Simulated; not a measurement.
# Preparing Ca3Ti4PbO12 (Pm) as a host crystal

Before any defect goes in: Ca3Ti4PbO12 (Pm) at rest, and how it screens a charge.

Program: an electronic-structure code. Level of theory: plane-wave PAW DFT, PBEsol; relaxation of the host's cell and atoms; PAW set soft_1, in the first sound run; inputs show where later runs differ. Results are calculated unless marked as measured.

## Step 1: The starting structure

The structure is monoclinic, space group Pm (No. 6). Conventional cell: a = 5.478 Å, b = 7.789 Å, c = 5.530 Å, α = 90.00°, β = 90.21°, γ = 90.00°. Nearest to Ca lie 10 O at 2.39 to 3.10 Å. Nearest to Ca lie 10 O at 2.40 to 3.13 Å. Nearest to Ca lie 10 O at 2.39 to 3.13 Å. Nearest to Ti lie 6 O at 1.95 to 2.03 Å. Ti has 6 O at 1.95 to 2.03 Å nearest. Nearest to Pb lie 6 O at 2.48 to 2.77 Å. Farther neighbours and most contacts between anions are not listed.

## Step 2: Host cell relaxation

Cell and atoms are relaxed together, until forces and stress fall under their thresholds.

cell/input.yaml reads:

```yaml
crystal:
  lattice:
    - [5.477982, 0.0, 0.0]
    - [0.0, 7.788791, 0.0]
    - [-0.020554, 0.0, 5.52973]
  atoms:
    - { symbol: Ca, position: [0.996548, 0.5, 0.465903] }
    - { symbol: Ca, position: [0.495848, 0.0, 0.044024] }
    - { symbol: Ca, position: [0.001526, 0.0, 0.533553] }
    - { symbol: Ti, position: [0.501291, 0.246928, 0.508505] }
    - { symbol: Ti, position: [0.999458, 0.754541, 0.002999] }
    - { symbol: Ti, position: [0.501291, 0.753072, 0.508505] }
    - { symbol: Ti, position: [0.999458, 0.245459, 0.002999] }
    - { symbol: Pb, position: [0.50423, 0.5, 0.986593] }
    - { symbol: O, position: [0.431958, 0.5, 0.498202] }
    - { symbol: O, position: [0.04647, 0.5, 0.022463] }
    - { symbol: O, position: [0.566856, 0.0, 0.488654] }
    - { symbol: O, position: [0.928419, 0.0, 0.971481] }
    - { symbol: O, position: [0.715997, 0.268619, 0.212618] }
    - { symbol: O, position: [0.796286, 0.71721, 0.70031] }
    - { symbol: O, position: [0.289601, 0.789744, 0.785734] }
    - { symbol: O, position: [0.211438, 0.210238, 0.284396] }
    - { symbol: O, position: [0.289601, 0.210256, 0.785734] }
    - { symbol: O, position: [0.211438, 0.789762, 0.284396] }
    - { symbol: O, position: [0.715997, 0.731381, 0.212618] }
    - { symbol: O, position: [0.796286, 0.28279, 0.70031] }
basis:
  ecutwfc: 420
  xc_grid: 2
hamiltonian:
  xc: pbesol
  pseudopotentials: { kind: paw, paw: { folder: soft_1 }, xc_functional: pbe }
kpoints:
  mp_grid: { grid: [5, 4, 5] }
scf:
  occupations: { method: fixed }
  max_iter: 100
relax:
  f_tol: 0.005
  max_steps: 60
  cell: {}
output:
  forces: true
  stress: true
checkpoint:
  write: "../cell.run"
  compress: false
  write_wavefunctions: false
  write_every: 100000
```

On the command line:

```console
> dft run input.yaml --threads 4 --pin off --max-ram 15073MiB --backend cpu --events-out ev --progress --plain --runs-dir out
```

Numbers of over 12 decimals in the logs are rounded to 6 here.

The program printed:

```text
[... repeated set-up lines and file paths are left out, and long positions are rounded to six places ...]
Engine: dft, aarch64-unknown-linux-gnu
Pseudopotentials: kind: paw
Pseudopotential: Ca, paw, valence charge 10, recommended cutoff 420 eV (normal), soft_1/Ca.paw
Pseudopotential: Ti, paw, valence charge 12, recommended cutoff 420 eV (normal), soft_1/Ti.paw
Pseudopotential: Pb, paw, valence charge 14, recommended cutoff 420 eV (normal), soft_1/Pb.paw
Pseudopotential: O, paw, valence charge 6, recommended cutoff 420 eV (normal), soft_1/O.paw
Functional definition: PBEsol
  exchange = pbesol_x
  correlation = pbesol_c
Crystal: 20 atoms, lattice volume = 235.936 Å³
Basis set: ecut = 420 eV, 4565 PW (Γ), exchange–correlation on 80×108×80 points (8 copies of the dense FFT grid, shifted against one another)
Bands: 102, of which v1, the nominal top of the filled ones, is band 82 counted from 1 (81 counted from 0)
Symmetry: 2 space group operations
Space group: Pm (ITA 6), of the structure as read, at distance tolerance 6.2e-5 Å
k-points: 39 of 100 (time reversal used)
Non-local potential: Ca, projectors of the file, l = 0: 3, l = 1: 2, l = 2: 2
Non-local potential: Ti, projectors of the file, l = 0: 3, l = 1: 2, l = 2: 3, l = 3: 1
Non-local potential: Pb, projectors of the file, l = 0: 2, l = 1: 2, l = 2: 2, l = 3: 1
Non-local potential: O, projectors of the file, l = 0: 2, l = 1: 2, l = 2: 1
PAW form: soft (Blöchl's): semilocal exchange-correlation on the pseudo side does not see the compensation charge
PAW frozen core: Ca, regenerated for the run's functional, and the local potential with it (the file was generated under x = pbe(κ = 0.804, μ = 0.219515), c = pbe(β = 0.066725))
PAW frozen core: Ti, regenerated for the run's functional, and the local potential with it (the file was generated under x = pbe(κ = 0.804, μ = 0.219515), c = pbe(β = 0.066725))
PAW frozen core: Pb, regenerated for the run's functional, and the local potential with it (the file was generated under x = pbe(κ = 0.804, μ = 0.219515), c = pbe(β = 0.066725))
PAW frozen core: O, regenerated for the run's functional, and the local potential with it (the file was generated under x = pbe(κ = 0.804, μ = 0.219515), c = pbe(β = 0.066725))
PAW one-centre angular grid: Ca, 110 points (default); XC on 64 Gauss nodes
PAW one-centre angular grid: Ti, 590 points (default); XC on 64 Gauss nodes
PAW one-centre angular grid: Pb, 590 points (default); XC on 64 Gauss nodes
PAW one-centre angular grid: O, 110 points (default); XC on 64 Gauss nodes
Initial density: superposition of atomic densities (chi_scale 0.1, normalization cell, long waves kept (reshape's long-wave potential 0.23 eV rms))
Initial wavefunctions: pseudopotential atomic-orbital guess
Functional: x = pbesol(κ = 0.804, μ = 0.123457), c = pbesol(β = 0.046)
SCF iter   1: F=—  HF=-33797.598657 eV  |F-HF|=—  |Δ(HF+E_count)|=         —  Δρ=6.04e-2  dr2=1.56e1  ethr=3.10e-3  ⟨swp⟩=6.0  Hψ=11731  notcnv=0  defer=638
preconditioner: auto → Resta (q_TF=auto, 2.568 Å⁻¹)  ε∞=5.4  [insulator: Δε(μ)=0.532 eV  Ē_g=12.880 eV  n_scr=66 (ndim 8)  ℏωp=27.1 eV  f_vac=0.000  ε∞_Penn≈5.4]
SCF iter   2: F=—  HF=-33794.617209 eV  |F-HF|=—  |Δ(HF+E_count)|=    2.98e0  Δρ=3.18e-2  dr2=4.03e0  ethr=3.10e-3  ⟨swp⟩=3.5  Hψ=7780  notcnv=0  defer=647
SCF iter   3: F=—  HF=-33793.995176 eV  |F-HF|=—  |Δ(HF+E_count)|=   6.22e-1  Δρ=3.12e-2  dr2=2.50e0  ethr=2.46e-3  ⟨swp⟩=2.5  Hψ=7377  notcnv=0  defer=655
SCF iter   4: F=—  HF=-33793.590547 eV  |F-HF|=—  |Δ(HF+E_count)|=   4.05e-1  Δρ=7.05e-3  dr2=1.52e-1  ethr=1.53e-3  ⟨swp⟩=2.1  Hψ=5806  notcnv=0  defer=601
SCF iter   5: F=—  HF=-33793.568265 eV  |F-HF|=—  |Δ(HF+E_count)|=   2.23e-2  Δρ=3.91e-3  dr2=3.98e-2  ethr=9.27e-5  ⟨swp⟩=2.9  Hψ=5326  notcnv=0  defer=702
SCF iter   6: F=—  HF=-33793.564642 eV  |F-HF|=—  |Δ(HF+E_count)|=   3.62e-3  Δρ=1.42e-3  dr2=3.84e-3  ethr=2.42e-5  ⟨swp⟩=2.1  Hψ=5818  notcnv=0  defer=699
SCF iter   7: F=—  HF=-33793.564741 eV  |F-HF|=—  |Δ(HF+E_count)|=   9.91e-5  Δρ=3.88e-4  dr2=4.26e-4  ethr=2.34e-6  ⟨swp⟩=2.0  Hψ=5005  notcnv=0  defer=702
SCF iter   8: F=—  HF=-33793.564844 eV  |F-HF|=—  |Δ(HF+E_count)|=   1.03e-4  Δρ=2.93e-4  dr2=1.87e-4  ethr=2.59e-7  ⟨swp⟩=2.0  Hψ=6442  notcnv=0  defer=696
SCF iter   9: F=—  HF=-33793.564817 eV  |F-HF|=—  |Δ(HF+E_count)|=   2.66e-5  Δρ=6.20e-5  dr2=8.95e-6  ethr=1.14e-7  ⟨swp⟩=2.0  Hψ=5436  notcnv=0  defer=623
SCF iter  10: F=—  HF=-33793.564755 eV  |F-HF|=—  |Δ(HF+E_count)|=   6.26e-5  Δρ=3.87e-5  dr2=3.52e-6  ethr=5.46e-9  ⟨swp⟩=2.0  Hψ=6442  notcnv=0  defer=590
SCF iter  11: F=—  HF=-33793.564754 eV  |F-HF|=—  |Δ(HF+E_count)|=   2.06e-7  Δρ=2.26e-5  dr2=1.24e-6  ethr=2.15e-9  ⟨swp⟩=2.0  Hψ=5479  notcnv=0  defer=590
SCF iter  12: F=—  HF=-33793.564754 eV  |F-HF|=—  |Δ(HF+E_count)|=   6.16e-8  Δρ=1.02e-5  dr2=2.52e-7  ethr=7.55e-10  ⟨swp⟩=2.0  Hψ=4582  notcnv=0  defer=590
SCF iter  13: F=-33793.564754 eV  HF=-33793.564754 eV  |F-HF|=5.44e-8  |Δ(HF+E_count)|=   3.47e-9  Δρ=4.97e-6  dr2=6.58e-8  ethr=6.10e-11  ⟨swp⟩=4.9  Hψ=12259  notcnv=0
SCF 1 converged in 13 iterations: F = -33793.564754 eV  dr2 = 6.58e-8
  greatest PAW one-centre occupation: 0.998 electrons in one spin orbital (limit 2), on the Ti atom at site 5 (counted from 0), in its partial waves of l = 0
relax step   1: F+E_penalty+E_count = -33793.56475432 eV  Δ(F+E_penalty+E_count) = +0.000e0 eV  max|allowed force component| = 1.634e-1 eV/Å  Δτ_max = 0.0000 Å  P = -7.349 GPa  Ω = 235.936 Å³  (13 SCF iters, dr2 threshold 1.00e-7 eV, accepted)
[... the SCF cycles and remarks between the steps are left out from here to the last step ...]
relax step   2: F+E_penalty+E_count = -33793.81203481 eV  Δ(F+E_penalty+E_count) = -2.473e-1 eV  max|allowed force component| = 1.288e-1 eV/Å  Δτ_max = 0.0214 Å  P = -0.412 GPa  Ω = 226.754 Å³  energy of the carried Pulay correction = +2.246e-2 eV  (7 SCF iters, dr2 threshold 2.00e-6 eV, accepted)
relax step   3: F+E_penalty+E_count = -33793.82030776 eV  Δ(F+E_penalty+E_count) = -8.273e-3 eV  max|allowed force component| = 1.088e-1 eV/Å  Δτ_max = 0.0279 Å  P = +0.071 GPa  Ω = 226.292 Å³  energy of the carried Pulay correction = +2.362e-2 eV  (6 SCF iters, dr2 threshold 1.04e-6 eV, accepted)
relax step   4: F+E_penalty+E_count = -33793.82327075 eV  Δ(F+E_penalty+E_count) = -2.963e-3 eV  max|allowed force component| = 7.933e-2 eV/Å  Δτ_max = 0.0107 Å  P = +0.125 GPa  Ω = 226.282 Å³  energy of the carried Pulay correction = +2.364e-2 eV  (6 SCF iters, dr2 threshold 7.40e-7 eV, accepted)
relax step   5: F+E_penalty+E_count = -33793.83052608 eV  Δ(F+E_penalty+E_count) = -7.255e-3 eV  max|allowed force component| = 1.024e-1 eV/Å  Δτ_max = 0.0457 Å  P = +0.011 GPa  Ω = 227.078 Å³  energy of the carried Pulay correction = +2.166e-2 eV  (9 SCF iters, dr2 threshold 3.93e-7 eV, accepted)
relax step   6: F+E_penalty+E_count = -33793.83362851 eV  Δ(F+E_penalty+E_count) = -3.102e-3 eV  max|allowed force component| = 4.235e-2 eV/Å  Δτ_max = 0.0176 Å  P = -0.003 GPa  Ω = 227.262 Å³  energy of the carried Pulay correction = +2.120e-2 eV  (7 SCF iters, dr2 threshold 6.56e-7 eV, accepted)
relax step   7: F+E_penalty+E_count = -33793.83434615 eV  Δ(F+E_penalty+E_count) = -7.176e-4 eV  max|allowed force component| = 6.545e-3 eV/Å  Δτ_max = 0.0063 Å  P = -0.010 GPa  Ω = 227.216 Å³  energy of the carried Pulay correction = +2.131e-2 eV  (6 SCF iters, dr2 threshold 1.12e-7 eV, accepted)
relax step   8: F+E_penalty+E_count = -33793.83438574 eV  Δ(F+E_penalty+E_count) = -3.959e-5 eV  max|allowed force component| = 4.503e-3 eV/Å  Δτ_max = 0.0012 Å  P = +0.006 GPa  Ω = 227.209 Å³  energy of the carried Pulay correction = +2.133e-2 eV  (7 SCF iters, dr2 threshold 2.68e-9 eV, accepted)
relax step   9: F+E_penalty+E_count = -33793.81731253 eV  Δ(F+E_penalty+E_count) = +1.707e-2 eV  max|allowed force component| = 4.904e-3 eV/Å  Δτ_max = 0.0000 Å  P = -0.136 GPa  Ω = 227.209 Å³  stress off target by 1.54e-1 GPa  SCF on the basis re-selected at this cell (its energy is not comparable with the rows above)  (7 SCF iters)
relax step  10: F+E_penalty+E_count = -33793.81796011 eV  Δ(F+E_penalty+E_count) = -6.476e-4 eV  max|allowed force component| = 3.137e-3 eV/Å  Δτ_max = 0.0014 Å  P = +0.016 GPa  Ω = 226.982 Å³  energy of the carried Pulay correction = +5.601e-4 eV  (6 SCF iters, dr2 threshold 5.95e-8 eV, accepted)
iter 1 solved again at ethr=9.29e-9 eV; its pass at ethr=3.10e-3 eV (dr2=1.52e-5 eV) is discarded
SCF iter   1: F=—  HF=-33793.817447 eV  |F-HF|=—  |Δ(HF+E_count)|=         —  Δρ=8.44e-6  dr2=3.85e-8  ethr=9.29e-9  ⟨swp⟩=4.6  Hψ=23774  notcnv=0  defer=702
SCF iter   2: F=—  HF=-33793.817406 eV  |F-HF|=—  |Δ(HF+E_count)|=   4.08e-5  Δρ=4.39e-6  dr2=1.93e-8  ethr=2.35e-11  ⟨swp⟩=3.1  Hψ=7768  notcnv=0  defer=693
SCF iter   3: F=—  HF=-33793.817406 eV  |F-HF|=—  |Δ(HF+E_count)|=   4.24e-9  Δρ=2.22e-6  dr2=4.82e-9  ethr=1.18e-11  ⟨swp⟩=2.0  Hψ=5477  notcnv=0  defer=693
SCF iter   4: F=—  HF=-33793.817406 eV  |F-HF|=—  |Δ(HF+E_count)|=   2.02e-9  Δρ=5.10e-7  dr2=6.70e-10  ethr=2.94e-12  ⟨swp⟩=2.0  Hψ=4907  notcnv=0  defer=693
SCF iter   5: F=-33793.817406 eV  HF=-33793.817406 eV  |F-HF|=6.55e-11  |Δ(HF+E_count)|=  1.02e-10  Δρ=2.71e-7  dr2=1.78e-10  ethr=1.00e-12  ⟨swp⟩=4.1  Hψ=11978  notcnv=0
SCF 11 converged in 5 iterations: F = -33793.817406 eV  dr2 = 1.78e-10
relax step  11: F+E_penalty+E_count = -33793.81740595 eV  Δ(F+E_penalty+E_count) = +5.542e-4 eV  max|allowed force component| = 3.097e-3 eV/Å  Δτ_max = 0.0000 Å  P = +0.013 GPa  Ω = 226.982 Å³  stress off target by 2.18e-2 GPa  SCF on the basis re-selected at this cell (its energy is not comparable with the rows above)  (5 SCF iters)
basis re-selected at this cell: Δ(F+E_penalty+E_count) = +5.542e-4 eV, ΔP = -0.003 GPa vs the last step (what re-selecting the basis moved, of the pressure what is left beyond the Pulay correction that the steps carried, after the strain that the cell walked [...]
SCF converged after 5 iterations
Free energy (F): -33793.817406 eV
Harris-Foulkes:  -33793.817406 eV  (|F-HF|=6.55e-11)
Internal energy: -33793.817406 eV  (E = F + TS)
E sigma→0 (E₀):  -33793.817406 eV
Fermi energy:    9.963432 eV
--- Per-component energies (eV) ---
  E_band       = -947.048891
  E_kinetic    = 4197.542934
  E_local      = -9797.379678  (includes V_loc(G=0)·N_el)
  E_nonlocal   = 1445.149351
  E_hartree    = 3591.287096
  E_xc         = -1906.876738
  E_vxc        = -2298.449373  (∫ρ·V_xc dr)
  E_paw        = -18710.710655  (= ΣΔE_a)
  E_vpaw       = -1676.495104  (= ΣTr[D̂ρ^β])
  E_aug_tail   = 0.008852  (compensation charges beyond the density's cutoff)
  E_ewald      = -12614.238114
  E_core_change = 1.399547  (= ΣΔE_core)
  E_smearing   = -0.000000  (= −TS)
  E_closure    = -0.000000  (closes the sum)
  Σ components = -33793.817406   (vs F -33793.817406, Δ=0.00e0)
--- Forces (eV/Å), atoms counted from 1 ---
  atom   1  Ca    -0.00012739    -0.00000000    -0.00309788
  atom   2  Ca     0.00073456     0.00000000     0.00063284
  atom   3  Ca    -0.00085974     0.00000000     0.00262448
  atom   4  Ti     0.00018856    -0.00164728    -0.00128507
  atom   5  Ti     0.00037500     0.00089212     0.00101891
  atom   6  Ti     0.00018856     0.00164728    -0.00128507
  atom   7  Ti     0.00037500    -0.00089212     0.00101891
  atom   8  Pb     0.00073209     0.00000000     0.00006804
  atom   9  O      0.00242080     0.00000000     0.00223633
  atom  10  O     -0.00173996     0.00000000     0.00020119
  atom  11  O     -0.00096771    -0.00000000    -0.00157061
  atom  12  O     -0.00000458    -0.00000000    -0.00121269
  atom  13  O      0.00121106     0.00010396    -0.00102856
  atom  14  O     -0.00178999     0.00045364     0.00147776
  atom  15  O     -0.00117015    -0.00094400     0.00094471
  atom  16  O      0.00108847     0.00081735    -0.00107366
  atom  17  O     -0.00117015     0.00094400     0.00094471
  atom  18  O      0.00108847    -0.00081735    -0.00107366
  atom  19  O      0.00121106    -0.00010396    -0.00102856
  atom  20  O     -0.00178999    -0.00045364     0.00147776
  max |Σ_I F_I| component: 1.01e-5 eV/Å
--- Stress (GPa, compression-positive) ---
        0.004547       0.000000      -0.001677
        0.000000       0.013021       0.000000
       -0.001677       0.000000       0.021588
  P = ⅓ Tr σ = 0.0131 GPa (0.131 kbar)
--- Relaxed structure (9 steps of the walk, 9 accepted, 2 SCFs on fresh bases) ---
  F+E_penalty+E_count = -33793.81740595 eV   max|allowed force component| = 3.097e-3 eV/Å   (the final SCF, on the basis selected at the relaxed cell)
  cell:  # Å, volume = 226.9823 Å³
    - [5.416348, 2.0097598538715663e-18, 0.00905115]
    - [2.8575485392241466e-18, 7.657019, -1.7737131246076016e-17]
    - [-0.011186, -1.2600194409894829e-17, 5.472984]
  atoms:
    - { symbol: Ca, position: [0.998679, 0.5, 0.469748] }
    - { symbol: Ca, position: [0.493865, 7.035538071817404e-19, 0.048685] }
    - { symbol: Ca, position: [0.007004, 8.53099023016305e-19, 0.539162] }
    - { symbol: Ti, position: [0.506411, 0.247177, 0.515341] }
    - { symbol: Ti, position: [1.000355, 0.755748, 0.010275] }
    - { symbol: Ti, position: [0.506411, 0.752823, 0.515341] }
    - { symbol: Ti, position: [1.000355, 0.244252, 0.010275] }
    - { symbol: Pb, position: [0.503964, 0.5, 0.995268] }
    - { symbol: O, position: [0.429752, 0.5, 0.486635] }
    - { symbol: O, position: [0.044582, 0.5, 0.020616] }
    - { symbol: O, position: [0.570028, -4.379414846342587e-19, 0.486074] }
    - { symbol: O, position: [0.921889, -8.0224440746504435e-19, 0.966590] }
    - { symbol: O, position: [0.716469, 0.268351, 0.212158] }
    - { symbol: O, position: [0.793277, 0.715081, 0.699166] }
    - { symbol: O, position: [0.285531, 0.792138, 0.779443] }
    - { symbol: O, position: [0.213074, 0.206923, 0.277227] }
    - { symbol: O, position: [0.285531, 0.207862, 0.779443] }
    - { symbol: O, position: [0.213074, 0.793077, 0.277227] }
    - { symbol: O, position: [0.716469, 0.731649, 0.212158] }
    - { symbol: O, position: [0.793277, 0.284919, 0.699166] }
```

Wall time 3.4 min (4 threads of Arm Neoverse V2, shared host); peak memory 1.1 GiB; 13 min of CPU time.

The steps of the relaxation:

```csv
step,energy less that of the first step (eV),largest force component (eV/Å),pressure (GPa),volume (Å³)
1,0.0000,0.1634,-7.35,235.94
2,-0.2473,0.1288,-0.41,226.75
3,-0.2556,0.1088,0.07,226.29
4,-0.2585,0.0793,0.13,226.28
5,-0.2658,0.1024,0.01,227.08
6,-0.2689,0.0424,0.00,227.26
7,-0.2696,0.0065,-0.01,227.22
8,-0.2696,0.0045,0.01,227.21
9,-0.2526,0.0049,-0.14,227.21
10,-0.2532,0.0031,0.02,226.98
11*,-0.2527,0.0031,0.01,226.98
```

Relaxation steps marked * repeat the geometry before them on a plane-wave basis chosen anew for their cell, so energy and pressure can jump there. The log counts 2 steps on a newly chosen plane-wave basis, not all of them marked here; energy and pressure can jump at such steps.

The run keeps the 2 symmetry operations that it works with, so distortions that break them were not tested.

```csv
cell as run,before,after,change
a (Å),5.478,5.416,-1.1 %
b (Å),7.789,7.657,-1.7 %
c (Å),5.530,5.473,-1.0 %
β (°),90.21,90.02,-0.2 %
volume (Å³/atom),11.80,11.35,-3.8 %
```

The atoms that moved most (Å, as changes of fractional coordinates times the final cell):

```csv
atom,dx,dy,dz,length
O9,-0.012,0.000,-0.063,0.064
O16,0.009,-0.025,-0.039,0.048
O18,0.009,0.025,-0.039,0.048
Pb8,-0.002,0.000,0.047,0.048
Ti4,0.028,0.002,0.037,0.047
Ti6,0.028,-0.002,0.037,0.047
O17,-0.022,-0.018,-0.034,0.045
O15,-0.022,0.018,-0.034,0.045
```

Numbers from this step:

```yaml
pressure: 0.01305 GPa
```

The relaxation ends with a largest force component of 0.0031 eV/Å and a pressure of 0.01 GPa.

(Part 1 of 4 ends here.)

[Logs are printed without paths, hosts, clocks, repeated set-up lines and the standing remarks that a program may print on its own settings, such as how far it seeks lower states.]

[Hosts, paths, dates, database ids (printed as entryN), source tags and the programs' standing remarks are cut or masked in the printed files.]

[Runs of the host that timed out are not shown.]

[For some hosts the program warned that the k-mesh of the response run may be too coarse for force constants and the static dielectric constant; such warnings are not always shown.]
